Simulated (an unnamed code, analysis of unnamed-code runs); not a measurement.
# Hyperfine coupling of the H centre (neutral interstitial F) in BaF2 (PBE0), part 2 of 2

Subject: H centre (neutral interstitial F) in BaF2. Wanted: its hyperfine coupling, in one set-up (PBE0, 24-site cell, PBE lattice, 420 eV, k: the zone centre alone, relaxed with the hybrid). The model is a cell of 24 host atoms with 1 F put in. The isotropic coupling follows from the spin density at the nucleus, the nuclear g-factor and the total spin. Exact exchange opens the gap, stiffens bonds and lessens the self-interaction error, at many times the cost.

unnamed code; PBE0, 24-site cell, PBE lattice, 420 eV, k: the zone centre alone, relaxed with the hybrid.

So far: The starting structure; Relaxation, charge 0.

### Step 2. Relaxation, charge 0 (continued)

Level of this step: plane-wave PAW DFT, PBE0; relaxation of all atoms of a defect supercell (unnamed code).

The steps of the relaxation:

```
step  energy less that of the first step (eV)  largest force component (eV/Å)
   1                                   0.0000                          0.9491
   2                                   0.1185                          0.9836
   3                                  -0.2869                          0.4337
   4                                  -0.3630                          0.1968
   5                                  -0.3983                          0.1735
   6                                  -0.3937                          0.2079
   7                                  -0.4081                          0.0174
```

Relaxation steps 2, 6 were tried and not accepted.

The run keeps the 6 symmetry operations that it works with, so distortions that break them were not tested.

The atoms that moved most (Å):

```
atom      dx      dy      dz  length
  F3  -0.203  -0.203  -0.203   0.352
 F25  -0.192  -0.192  -0.192   0.333
  F8   0.088  -0.076   0.088   0.146
 F14  -0.076   0.088   0.088   0.146
  F5   0.088   0.088  -0.076   0.146
 F12  -0.022   0.061   0.061   0.089
 F21   0.061   0.061  -0.022   0.089
 F18   0.061  -0.022   0.061   0.089
```

Final coordinates:

```xyz
25
Lattice="0.0000 6.2460 6.2460 6.2460 0.0000 6.2460 6.2460 6.2460 0.0000" Properties=species:S:1:pos:R:3 pbc="T T T"
Ba    0.0433    0.0433    0.0433
F     1.5890    1.5890    1.5890
F     4.6836    4.6836    4.6836
Ba    3.1561    3.1561    0.0276
F     4.7725    4.7725    1.4858
F     7.8055    7.8055    4.7248
Ba    3.1561    0.0276    3.1561
F     4.7725    1.4858    4.7725
F     7.8055    4.7248    7.8055
Ba    6.2821    3.1000    3.1000
F     7.7676    4.7066    4.7066
F    10.9080    7.8685    7.8685
Ba    0.0276    3.1561    3.1561
F     1.4858    4.7725    4.7725
F     4.7248    7.8055    7.8055
Ba    3.1000    6.2821    3.1000
F     4.7066    7.7676    4.7066
F     7.8685   10.9080    7.8685
Ba    3.1000    3.1000    6.2821
F     4.7066    4.7066    7.7676
F     7.8685    7.8685   10.9080
Ba    6.2775    6.2775    6.2775
F     7.7978    7.7978    7.7978
F    10.9084   10.9084   10.9084
F     3.5618    3.5618    3.5618
```

Neighbours of F25 at the end:

```
atom  distance (Å)
  F3         1.943
 F14         2.691
  F5         2.691
  F8         2.691
Ba10         2.798
Ba19         2.798
Ba16         2.798
  F6         3.061
  F9         3.061
 F15         3.061
```

Numbers from this step:

| Item | Value |
| --- | --- |
| free energy | -61413.6851 eV |
| total moment | 1 μB |
| integral of the absolute spin density | 1.125 μB |
| spin contamination | 0.006096 |

The relaxation ends 16 meV an atom lower, with a largest force component of 0.017 eV/Å.

### Step 3. Contact spin densities

The relaxed structure is kept, and the final numbers are taken at the final level and k-points.

This step: plane-wave PAW DFT, PBE0; single point of a defect supercell.

point/input.yaml reads:

```yaml
crystal:
  lattice:
    - [0.0, 6.24599127, 6.24599127]
    - [6.24599127, 0.0, 6.24599127]
    - [6.24599127, 6.24599127, 0.0]
  atoms:
    - { symbol: Ba, position: [0.003463543, 0.003463543, 0.003463543] }
    - { symbol: F, position: [0.127198633, 0.127198633, 0.127198633] }
    - { symbol: F, position: [0.374930192, 0.374930192, 0.374930192] }
[... 1 atom line left out ...]
    - { symbol: F, position: [0.118942005, 0.118942005, 0.645147595] }
[... 2 atom lines left out ...]
    - { symbol: F, position: [0.118942005, 0.645147595, 0.118942005] }
[... 1 atom line left out ...]
    - { symbol: Ba, position: [-0.006568309, 0.502894404, 0.502894404] }
    - { symbol: F, position: [0.131738787, 0.621807654, 0.621807654] }
[... 2 atom lines left out ...]
    - { symbol: F, position: [0.645147595, 0.118942005, 0.118942005] }
[... 1 atom line left out ...]
    - { symbol: Ba, position: [0.502894404, -0.006568309, 0.502894404] }
    - { symbol: F, position: [0.621807654, 0.131738787, 0.621807654] }
[... 1 atom line left out ...]
    - { symbol: Ba, position: [0.502894404, 0.502894404, -0.006568309] }
    - { symbol: F, position: [0.621807654, 0.621807654, 0.131738787] }
[... 1 atom line left out ...]
    - { symbol: Ba, position: [0.50252159, 0.50252159, 0.50252159] }
[... 2 atom lines left out ...]
    - { symbol: F, position: [0.2851265, 0.2851265, 0.2851265] }
basis:
  ecutwfc: 420
  xc_grid: 2
hamiltonian:
  xc: pbe0
kpoints:
  mp_grid: { grid: [1, 1, 1] }
magnetization:
  spin_polarized: true
  initial_magnetization: 1
  spin_locking: { lock_magnetization: hard }
scf:
  occupations: { method: fermi_dirac, width: 0.01 }
  max_iter: 120
output:
  forces: true
  efg: {}
  eigenvalues: true
checkpoint:
  read: "../relax.run"
```

On the command line:

```sh
$ dft run input.yaml --threads 2 --pin off --max-ram 3768MiB --backend cpu --events-out ev --progress --plain --runs-dir out
```

Numbers of over 12 decimals in the logs are rounded to 6 here.

What it wrote:

```text
[...]
Ba: output.efg is read without spin–orbit coupling, which moves field gradients at and beside such atoms by some per cent and up to a factor of two; PAW files take it under magnetization.noncollinear and magnetization.spin_orbit
[...]
Crystal: 25 atoms, lattice volume = 487.342 Å³
Basis set: ecut = 420 eV, 9505 PW (Γ), exchange–correlation on 120×120×120 points (8 copies of the dense FFT grid, shifted against one another)
Bands: 125, of which v1, the nominal top of the filled ones, is band 100 counted from 1 (99 counted from 0)
Symmetry: 6 space group operations
[...]
k-points: 1
[...]
Stability of the state it starts from, as read at its close in the collinear treatment: not read, because the functional holds exact exchange (a hybrid, or Hartree-Fock), whose exchange loop this test does not read (fock_operator); its run was given moments
[...]
Frozen-core exchange: fock
[...]
atom  10  Ba V_zz =    -4.288787   η = 0.3032   by run symmetry: allowed
[...]
atom  14  F  V_zz =    -1.376907   η = 0.0746   by run symmetry: allowed
[...]
atom  16  Ba V_zz =    -4.288787   η = 0.3032   by run symmetry: allowed
[...]
atom  19  Ba V_zz =    -4.288787   η = 0.3032   by run symmetry: allowed
[...]
atom  20  F  V_zz =    +0.340269   η = 0.6251   by run symmetry: allowed
[...]
atom  22  Ba V_zz =    +6.899465   η = 0.0000   by run symmetry: allowed
[...]
atom  25  F  V_zz =   +33.294724   η = 0.0000   by run symmetry: allowed
[...]
--- Band table (eV) ---
[...]
[key lines of the parts left out:]
Magnetization: 1.0000 μB (100.0000 up, 99.0000 down)
Free energy (F): -61413.685053 eV
Fermi energy:    3.194386 (↑ 5.923031, ↓ 3.193863) eV
```

The job ended after 87 s (2 threads of Intel Xeon Platinum 8259CL at 2.50GHz (Skylake/Cascade Lake), shared host; peak memory 1 GiB).

This step gave:

```
free energy                           : -61413.6851 eV
total moment                          : 1 μB
integral of the absolute spin density : 1.125 μB
spin contamination                    : 0.006096
```

The largest moments in the atoms' spheres: F25 0.59, F3 0.37, Ba22 0.01, F9 0.00, F15 0.00, F6 0.00 μB.

Contact couplings A = (2/3) μ0 ge μB gN μN ρs / (2S h), for each element's most abundant magnetic isotope:

```
atom  isotope  distance from the centre (Å)  contact spin density (e/Å³)  A (MHz)
  F3      19F                          0.80                        0.949    592.0
 F25      19F                          1.14                        0.734    457.6
Ba10    137Ba                          2.60                       -0.108     -8.0
Ba16    137Ba                          2.60                       -0.108     -8.0
Ba19    137Ba                          2.60                       -0.108     -8.0
  F5      19F                          2.84                     -0.00543     -3.4
  F8      19F                          2.84                     -0.00543     -3.4
 F14      19F                          2.84                     -0.00543     -3.4
 F23      19F                          5.20                      0.00363      2.3
  F6      19F                          3.80                      0.00262      1.6
```

### Step 4. Results

```json
{
 "19F on the interstitial side, contact part": "457.6 MHz",
 "19F on the lattice side, contact part": "592.0 MHz",
 "integral of the absolute spin density": "1.12 μB",
 "time of the whole chain": "12 min on 2 threads"
}
```

**Reading.** 19F on the interstitial side, contact part: computed 457.6 MHz, measured 742.7 MHz; 285.1 MHz (38 %) below the measurement. 19F on the lattice side, contact part: computed 592.0 MHz, measured 689.4 MHz; 97.5 MHz (14 %) below the measurement. Only the isotropic (Fermi contact) part is computed, with core polarisation; no vibrational averaging. Limits: the zone centre alone is a coarse sampling for this cell; the periodic copies of the defect are only 8.8 Å apart.

[Logs are printed without paths, hosts, clocks, repeated set-up lines and the standing remarks that a program may print on its own settings, such as how far it seeks lower states.]

[Hosts, paths, dates, database ids (printed as entryN), source tags and the programs' standing remarks are cut or masked in the printed files.]

[For some hosts the program warned that the k-mesh of the response run may be too coarse for force constants and the static dielectric constant; such warnings are not shown here.]
